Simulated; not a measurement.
**H_i (bond centre, by Br) in LiBr (Fm-3m), charge +1**

One charge state (+1) of a hydrogen interstitial in LiBr (Fm-3m), run in a cell of 54 host atoms with 1 H put in.

Main program and level: unnamed code; plane-wave PAW DFT, PBE; relaxation and single points of a defect supercell at fixed charge in a uniform background.

## Step 1: The structure

The cell holds 55 atoms: 27 Li, 27 Br and 1 H. Cell: a = 11.686 Å, b = 11.686 Å, c = 11.686 Å, α = 60.0°, β = 60.0°, γ = 60.0°. It derives from LiBr (space group Fm-3m). Nearest the centre at fractional (0.417, 0.583, 0.583): H55 at 0.00 Å, Br28 at 1.38 Å, Li35 at 1.38 Å, Li51 at 3.08 Å, Li47 at 3.08 Å, Li29 at 3.08 Å, Li33 at 3.08 Å, Br16 at 3.08 Å. The cell carries charge +1.

Coordinates:

```xyz
55
Lattice="0.0000 8.2633 8.2633 8.2633 0.0000 8.2633 8.2633 8.2633 0.0000" Properties=species:S:1:pos:R:3 pbc="T T T"
Li    0.0000    0.0000    0.0000
Br    2.7544    2.7544    2.7544
Li    2.7544    2.7544    0.0000
Br    5.5089    5.5089    2.7544
Li    5.5089    5.5089    0.0000
Br    8.2633    8.2633    2.7544
Li    2.7544    0.0000    2.7544
Br    5.5089    2.7544    5.5089
Li    5.5089    2.7544    2.7544
Br    8.2633    5.5089    5.5089
Li    8.2633    5.5089    2.7544
Br   11.0178    8.2633    5.5089
Li    5.5089    0.0000    5.5089
Br    8.2633    2.7544    8.2633
Li    8.2633    2.7544    5.5089
Br   11.0178    5.5089    8.2633
Li   11.0178    5.5089    5.5089
Br   13.7722    8.2633    8.2633
Li    0.0000    2.7544    2.7544
Br    2.7544    5.5089    5.5089
Li    2.7544    5.5089    2.7544
Br    5.5089    8.2633    5.5089
Li    5.5089    8.2633    2.7544
Br    8.2633   11.0178    5.5089
Li    2.7544    2.7544    5.5089
Br    5.5089    5.5089    8.2633
Li    5.5089    5.5089    5.5089
Br    8.2633    8.2633    8.2633
Li    8.2633    8.2633    5.5089
Br   11.0178   11.0178    8.2633
Li    5.5089    2.7544    8.2633
Br    8.2633    5.5089   11.0178
Li    8.2633    5.5089    8.2633
Br   11.0178    8.2633   11.0178
Li   11.0178    8.2633    8.2633
Br   13.7722   11.0178   11.0178
Li    0.0000    5.5089    5.5089
Br    2.7544    8.2633    8.2633
Li    2.7544    8.2633    5.5089
Br    5.5089   11.0178    8.2633
Li    5.5089   11.0178    5.5089
Br    8.2633   13.7722    8.2633
Li    2.7544    5.5089    8.2633
Br    5.5089    8.2633   11.0178
Li    5.5089    8.2633    8.2633
Br    8.2633   11.0178   11.0178
Li    8.2633   11.0178    8.2633
Br   11.0178   13.7722   11.0178
Li    5.5089    5.5089   11.0178
Br    8.2633    8.2633   13.7722
Li    8.2633    8.2633   11.0178
Br   11.0178   11.0178   13.7722
Li   11.0178   11.0178   11.0178
Br   13.7722   13.7722   13.7722
H     9.6405    8.2633    8.2633
```

The host's dielectric constants go in as inputs: 3.56 for the electrons alone, 12.63 with the ions, from a response run on this crystal (DFPT, PBEsol) at that run's own cell.

The cell's shortest repeat is 11.7 Å.

## Step 2: Geometry, PBE

Random displacements of about 0.05 Å break the site symmetry at the start, so that the relaxation can reach a distorted minimum if there is one. Forces are taken at the zone centre alone. The cell holds 1 electron fewer than the neutral one, with a uniform background that keeps it neutral on the whole.

File qp1.relax_smeared/input.yaml:

```yaml
crystal:
  lattice:
    - [0.0, 2.75444022, 2.75444022]
    - [2.75444022, 0.0, 2.75444022]
    - [2.75444022, 2.75444022, 0.0]
  atoms:
    - { symbol: Li, position: [0.0, 0.0, 0.0] }
    - { symbol: Br, position: [0.5, 0.5, 0.5] }
  supercell: [3, 3, 3]
  defects:
    - { interstitial: { symbol: H, position: [0.416667, 0.583333, 0.583333] } }
total_charge: 1
basis:
  ecutwfc: 420
  xc_grid: 2
hamiltonian:
  xc: pbe
kpoints:
  mp_grid: { grid: [1, 1, 1] }
scf:
  occupations: { method: fermi_dirac, width: 0.01 }
  max_iter: 80
output:
  forces: true
  charged_corrections: { epsilon: 3.56, static_epsilon: 12.63 }
relax:
  f_tol: 0.01
  max_steps: 80
  random_displacement: { amplitude: 0.05, seed: 7 }
checkpoint:
  write: "../qp1.relax_smeared.run"
  compress: false
  write_wavefunctions: true
  write_every: 100000
```

Launch:

```console
dft run input.yaml --threads 4 --pin off --max-ram 7536MiB --backend cpu --events-out ev --progress --plain --runs-dir out
```

Numbers of over 12 decimals in the logs are rounded to 6 here.

The log of the run:

```text
[... repeated set-up lines and file paths are left out, and long positions are rounded to six places ...]
Engine: dft, aarch64-unknown-linux-gnu
Pseudopotentials: kind: paw
Pseudopotential: Li, paw, valence charge 3, recommended cutoff 420 eV (normal), Li.paw
Pseudopotential: Br, paw, valence charge 7, recommended cutoff 420 eV (normal), Br.paw
Pseudopotential: H, paw, valence charge 1, recommended cutoff 420 eV (normal), H.paw
Functional definition: PBE
  parameter kappa = 0.804
  parameter beta = 0.066725
  exchange = pbe_x(kappa = kappa, mu = beta*pi^2/3)
  correlation = pbe_c(beta = beta)
Crystal: 55 atoms, lattice volume = 1128.480 Å³
Basis set: ecut = 420 eV, 22123 PW (Γ), exchange–correlation on 160×160×160 points (8 copies of the dense FFT grid, shifted against one another)
Bands: 190, of which v1, the nominal top of the filled ones, is band 135 counted from 1 (134 counted from 0)
Symmetry: 1 space group operations
k-points: 1
Non-local potential: Li, projectors of the file, l = 0: 3, l = 1: 2, l = 2: 1
Non-local potential: Br, projectors of the file, l = 0: 2, l = 1: 2, l = 2: 2
Non-local potential: H, projectors of the file, l = 0: 2, l = 1: 1
PAW form: soft (Blöchl's): semilocal exchange-correlation on the pseudo side does not see the compensation charge
PAW one-centre angular grid: Li, 110 points (default); XC on 64 Gauss nodes
PAW one-centre angular grid: Br, 110 points (default); XC on 64 Gauss nodes
PAW one-centre angular grid: H, 110 points (default); XC on 64 Gauss nodes
Initial density: superposition of atomic densities (neutral atoms scaled as one to the charged cell's electrons: chi_scale 0, normalization atom), corrected by the library's trained network
Initial wavefunctions: pseudopotential atomic-orbital guess
Functional: x = pbe(κ = 0.804, μ = 0.219515), c = pbe(β = 0.066725)
SCF iter   1: F=—  HF=-80770.288884 eV  |F-HF|=—  |Δ(HF+E_count)|=         —  Δρ=3.57e-3  dr2=3.61e-1  ethr=1.77e-3  ⟨swp⟩=9.0  Hψ=993  notcnv=0  defer=32
preconditioner: auto → Resta (q_TF=auto, 2.150 Å⁻¹)  ε∞=2.9  [insulator: Δε(μ)=3.302 eV  Ē_g=11.719 eV  σ=0.010 eV  W_gap=1.00  n_scr=168 (ndim 8)  ℏωp=16.2 eV  f_vac=0.000  D(μ)=0.00/eV (n_scr^D=0)  ε∞_Penn≈2.9]
SCF iter   2: F=—  HF=-80770.188182 eV  |F-HF|=—  |Δ(HF+E_count)|=   1.01e-1  Δρ=1.67e-3  dr2=7.60e-2  ethr=1.34e-4  ⟨swp⟩=3.0  Hψ=312  notcnv=0  defer=46
SCF iter   3: F=—  HF=-80770.163068 eV  |F-HF|=—  |Δ(HF+E_count)|=   2.51e-2  Δρ=4.92e-4  dr2=5.63e-3  ethr=2.82e-5  ⟨swp⟩=4.0  Hψ=292  notcnv=0  defer=49
SCF iter   4: F=—  HF=-80770.162419 eV  |F-HF|=—  |Δ(HF+E_count)|=   6.48e-4  Δρ=1.16e-4  dr2=2.80e-4  ethr=2.08e-6  ⟨swp⟩=3.0  Hψ=447  notcnv=0  defer=49
SCF iter   5: F=—  HF=-80770.163285 eV  |F-HF|=—  |Δ(HF+E_count)|=   8.66e-4  Δρ=3.38e-5  dr2=1.61e-5  ethr=1.04e-7  ⟨swp⟩=3.0  Hψ=240  notcnv=0  defer=49
SCF iter   6: F=-80770.163294 eV  HF=-80770.163293 eV  |F-HF|=1.94e-7  |Δ(HF+E_count)|=   8.03e-6  Δρ=6.02e-6  dr2=5.77e-7  ethr=9.26e-10  ⟨swp⟩=6.0  Hψ=614  notcnv=0
SCF 1 converged in 6 iterations: F = -80770.163294 eV  dr2 = 5.77e-7
  greatest PAW one-centre occupation: 1.000 electrons in one spin orbital (limit 2), on the Li atom at site 10 (counted from 0), in its partial waves of l = 0
relax step   1: F+E_penalty+E_count = -80770.16329356 eV  Δ(F+E_penalty+E_count) = +0.000e0 eV  max|allowed force component| = 3.425e0 eV/Å  Δτ_max = 0.0000 Å  (6 SCF iters, dr2 threshold 2.50e-6 eV, accepted)
[... the SCF cycles and remarks between the steps are left out from here to the last step ...]
relax step   2: F+E_penalty+E_count = -80771.33957207 eV  Δ(F+E_penalty+E_count) = -1.176e0 eV  max|allowed force component| = 2.042e0 eV/Å  Δτ_max = 0.1910 Å  (5 SCF iters, dr2 threshold 1.00e-4 eV, accepted)
relax step   3: F+E_penalty+E_count = -80771.79181351 eV  Δ(F+E_penalty+E_count) = -4.522e-1 eV  max|allowed force component| = 1.268e0 eV/Å  Δτ_max = 0.2000 Å  (5 SCF iters, dr2 threshold 1.00e-4 eV, accepted)
relax step   4: F+E_penalty+E_count = -80772.05314381 eV  Δ(F+E_penalty+E_count) = -2.613e-1 eV  max|allowed force component| = 6.127e-1 eV/Å  Δτ_max = 0.1949 Å  (5 SCF iters, dr2 threshold 1.00e-4 eV, accepted)
relax step   5: F+E_penalty+E_count = -80772.13946579 eV  Δ(F+E_penalty+E_count) = -8.632e-2 eV  max|allowed force component| = 6.534e-1 eV/Å  Δτ_max = 0.1945 Å  (4 SCF iters, dr2 threshold 8.76e-5 eV, accepted)
relax step   6: F+E_penalty+E_count = -80772.22177864 eV  Δ(F+E_penalty+E_count) = -8.231e-2 eV  max|allowed force component| = 4.853e-1 eV/Å  Δτ_max = 0.1940 Å  (4 SCF iters, dr2 threshold 9.96e-5 eV, accepted)
relax step   7: F+E_penalty+E_count = -80772.31257651 eV  Δ(F+E_penalty+E_count) = -9.080e-2 eV  max|allowed force component| = 2.429e-1 eV/Å  Δτ_max = 0.1952 Å  (4 SCF iters, dr2 threshold 1.00e-4 eV, accepted)
relax step   8: F+E_penalty+E_count = -80772.40838221 eV  Δ(F+E_penalty+E_count) = -9.581e-2 eV  max|allowed force component| = 1.441e-1 eV/Å  Δτ_max = 0.2000 Å  (5 SCF iters, dr2 threshold 1.48e-5 eV, accepted)
relax step   9: F+E_penalty+E_count = -80772.46607814 eV  Δ(F+E_penalty+E_count) = -5.770e-2 eV  max|allowed force component| = 1.869e-1 eV/Å  Δτ_max = 0.1949 Å  (6 SCF iters, dr2 threshold 5.20e-6 eV, accepted)
relax step  10: F+E_penalty+E_count = -80772.46843938 eV  Δ(F+E_penalty+E_count) = -2.361e-3 eV  max|allowed force component| = 2.375e-1 eV/Å  Δτ_max = 0.1367 Å  (5 SCF iters, dr2 threshold 1.23e-5 eV, accepted)
relax step  11: F+E_penalty+E_count = -80772.48902536 eV  Δ(F+E_penalty+E_count) = -2.059e-2 eV  max|allowed force component| = 1.738e-2 eV/Å  Δτ_max = 0.0938 Å  (4 SCF iters, dr2 threshold 5.64e-5 eV, accepted)
relax step  12: F+E_penalty+E_count = -80772.48902683 eV  Δ(F+E_penalty+E_count) = -1.478e-6 eV  max|allowed force component| = 1.756e-2 eV/Å  Δτ_max = 0.0000 Å  (4 SCF iters, accepted)
relax step  13: F+E_penalty+E_count = -80772.48969643 eV  Δ(F+E_penalty+E_count) = -6.696e-4 eV  max|allowed force component| = 3.521e-3 eV/Å  Δτ_max = 0.0284 Å  (5 SCF iters, accepted)
SCF iter   1: F=—  HF=-80772.488934 eV  |F-HF|=—  |Δ(HF+E_count)|=         —  Δρ=4.10e-4  dr2=1.19e-3  ethr=5.01e-6  ⟨swp⟩=7.0  Hψ=538  notcnv=0  defer=46
SCF iter   2: F=—  HF=-80772.488896 eV  |F-HF|=—  |Δ(HF+E_count)|=   3.79e-5  Δρ=2.16e-4  dr2=3.16e-4  ethr=4.39e-7  ⟨swp⟩=2.0  Hψ=285  notcnv=0  defer=46
SCF iter   3: F=—  HF=-80772.488938 eV  |F-HF|=—  |Δ(HF+E_count)|=   4.17e-5  Δρ=2.03e-5  dr2=5.14e-6  ethr=1.17e-7  ⟨swp⟩=2.0  Hψ=238  notcnv=0  defer=46
SCF iter   4: F=—  HF=-80772.489850 eV  |F-HF|=—  |Δ(HF+E_count)|=   9.12e-4  Δρ=4.99e-6  dr2=3.41e-7  ethr=1.90e-9  ⟨swp⟩=2.0  Hψ=279  notcnv=0  defer=46
SCF iter   5: F=-80772.489850 eV  HF=-80772.489850 eV  |F-HF|=1.51e-9  |Δ(HF+E_count)|=   2.38e-7  Δρ=1.51e-6  dr2=3.69e-8  ethr=3.70e-11  ⟨swp⟩=6.0  Hψ=612  notcnv=0
SCF 14 converged in 5 iterations: F = -80772.489850 eV  dr2 = 3.69e-8
relax step  14: F+E_penalty+E_count = -80772.48985046 eV  Δ(F+E_penalty+E_count) = -1.540e-4 eV  max|allowed force component| = 3.563e-3 eV/Å  Δτ_max = 0.0236 Å  (5 SCF iters, accepted)
NSCF: frozen V_eff on 1 k-points
the band table was solved once a step of the walk had ended and its energy, with any forces and stress, was formed, with the checks that follow a solve (1096 applications of the Hamiltonian). They found nothing against the state; [...]
SCF converged after 5 iterations
Free energy (F): -80772.489850 eV
Harris-Foulkes:  -80772.489850 eV  (|F-HF|=1.51e-9)
Internal energy: -80772.489850 eV  (E = F + TS)
E sigma→0 (E₀):  -80772.489850 eV
Fermi energy:    4.325921 eV
--- Per-component energies (eV) ---
  E_band       = -2761.468912
  E_kinetic    = 4216.702810
  E_local      = -8505.242325  (includes V_loc(G=0)·N_el)
  E_nonlocal   = 1002.218882
  E_hartree    = 2191.111272
  E_xc         = -7455.287919
  E_vxc        = -3200.391520  (∫ρ·V_xc dr)
  E_paw        = -61225.464347  (= ΣΔE_a)
  E_vpaw       = -656.979242  (= ΣTr[D̂ρ^β])
  E_aug_tail   = -0.000684  (compensation charges beyond the density's cutoff)
  E_ewald      = -10996.527539
  E_smearing   = -0.000000  (= −TS)
  E_closure    = 0.000000  (closes the sum)
  E_deformation_potential = 10.549245  (in the stress; not in F)
  Σ components = -80772.489850   (vs F -80772.489850, Δ=0.00e0)
--- Forces (eV/Å), atoms counted from 1 ---
  atom   1  Li     0.00012567    -0.00044366    -0.00008326
  atom   2  Br     0.00071275     0.00013433    -0.00008996
  [... 9 atoms left out ...]
  atom  12  Br     0.00015753    -0.00029103    -0.00118668
  [... 15 atoms left out ...]
  atom  28  Br    -0.00150850     0.00136543     0.00045870
  atom  29  Li     0.00045135    -0.00017575     0.00001757
  atom  30  Br     0.00063730     0.00020174    -0.00015634
  [... 2 atoms left out ...]
  atom  33  Li    -0.00077867    -0.00040599    -0.00000869
  atom  34  Br     0.00019832    -0.00089084     0.00052799
  atom  35  Li     0.00028310     0.00073837     0.00018739
  [... 11 atoms left out ...]
  atom  47  Li    -0.00049226     0.00130105    -0.00015880
  [... 3 atoms left out ...]
  atom  51  Li     0.00037314    -0.00015584     0.00006452
  [... 3 atoms left out ...]
  atom  55  H      0.00103818    -0.00356176    -0.00018236
  max |Σ_I F_I| component: 4.69e-5 eV/Å
--- Charged-cell corrections in eV (Makov–Payne, q = +1.000 e, ε = 12.630) ---
  F (periodic)     = -80772.489850  (uncorrected; the corrections below are reported, never added to it)
  E_corr1          = +0.158147  (monopole, q²α_M/2εL)
  F Makov-Payne    = -80772.331704  (F + E_corr1; no measured alignment; for a localised charge, not one spread in a band: unchecked)
  no potential alignment in this run, which stands beside a crystal: run the host's input off dft write-host-input, and read the two finished runs by dft place-levels (neither reads a slab, a wire or a sheet, whose cell leaves a vacuum)
--- Band table (eV) ---
  k-point 0: bands = ["-42.4491", "-42.4490", "-42.4179", "-42.4177", [... 182 left out ...] "11.1727", "11.2359", "11.2430", "11.2452"]
--- Relaxed structure (14 steps of the walk, 14 accepted, 0 SCFs on fresh bases) ---
  F+E_penalty+E_count = -80772.48985046 eV   max|allowed force component| = 3.563e-3 eV/Å
  atoms:
    - { symbol: Li, position: [0.001588, -0.001807, 0.001500] }
    - { symbol: Br, position: [0.165590, 0.160221, 0.172735] }
    [... 9 atoms left out ...]
    - { symbol: Br, position: [0.167270, 0.498625, 0.838285] }
    [... 15 atoms left out ...]
    - { symbol: Br, position: [0.480511, 0.519200, 0.501668] }
    - { symbol: Li, position: [0.326367, 0.325315, 0.675562] }
    - { symbol: Br, position: [0.503571, 0.496205, 0.838533] }
    [... 2 atoms left out ...]
    - { symbol: Li, position: [0.333830, 0.665950, 0.298734] }
    - { symbol: Br, position: [0.501180, 0.832481, 0.504405] }
    - { symbol: Li, position: [0.333890, 0.665789, 0.704446] }
    [... 11 atoms left out ...]
    - { symbol: Li, position: [0.679134, 0.320661, 0.682680] }
    [... 3 atoms left out ...]
    - { symbol: Li, position: [0.674438, 0.673444, 0.327483] }
    [... 3 atoms left out ...]
    - { symbol: H, position: [0.334990, 0.664763, 0.501624] }
```

Run time: 54 s. Hardware: 4 threads of Arm Neoverse V1, shared host; peak memory 1.1 GiB.

Relaxation path:

| step | energy less that of the first step (eV) | largest force component (eV/Å) |
| --- | --- | --- |
| 1 | 0.0000 | 3.4251 |
| 2 | -1.1763 | 2.0417 |
| 3 | -1.6285 | 1.2684 |
| 4 | -1.8899 | 0.6127 |
| 5 | -1.9762 | 0.6534 |
| 6 | -2.0585 | 0.4853 |
| 7 | -2.1493 | 0.2429 |
| 8 | -2.2451 | 0.1441 |
| 9 | -2.3028 | 0.1869 |
| 10 | -2.3051 | 0.2375 |
| 11 | -2.3257 | 0.0174 |
| 12 | -2.3257 | 0.0176 |
| 13 | -2.3264 | 0.0035 |
| 14 | -2.3266 | 0.0036 |

The atoms that moved most (Å, from the sites as typed, ahead of the random displacement, the mean shift of all atoms taken out):

```
atom      dx      dy      dz  length
 H55  -0.007  -1.344   0.000   1.344
Li35   0.300   0.323  -0.001   0.441
Li33  -0.296  -0.276   0.000   0.405
Br16  -0.178   0.200   0.000   0.268
Li47   0.023   0.241   0.000   0.242
 Li5   0.219   0.044   0.000   0.224
Br28   0.168  -0.141   0.000   0.220
Li45  -0.218   0.002   0.000   0.218
```

The largest force component ends at 0.0036 eV/Å, within the tolerance of 0.01 eV/Å. The energy fell by 2.33 eV, counted from the randomly displaced start.

Neighbours of H55 at the end:

| atom | distance (Å) |
| --- | --- |
| Br28 | 1.701 |
| Br16 | 1.708 |
| Li35 | 2.370 |
| Li33 | 2.371 |
| Br12 | 3.398 |
| Br34 | 3.398 |
| Br10 | 3.400 |
| Br32 | 3.400 |

Among the atoms that came to bonding distance: Br16–H55 1.71 Å (from 3.08).

(Part 1 of 2 ends here.)

[Logs are printed without paths, hosts, clocks, repeated set-up lines and the standing remarks that a program may print on its own settings, such as how far it seeks lower states.]

[Hosts, paths, dates, database ids (printed as entryN), source tags and the programs' standing remarks are cut or masked in the printed files.]

[A defect's name tells the site on which it was built; relaxed atoms can leave that site.]

[For some hosts the program warned that the k-mesh of the response run may be too coarse for force constants and the static dielectric constant; such warnings are not shown here.]
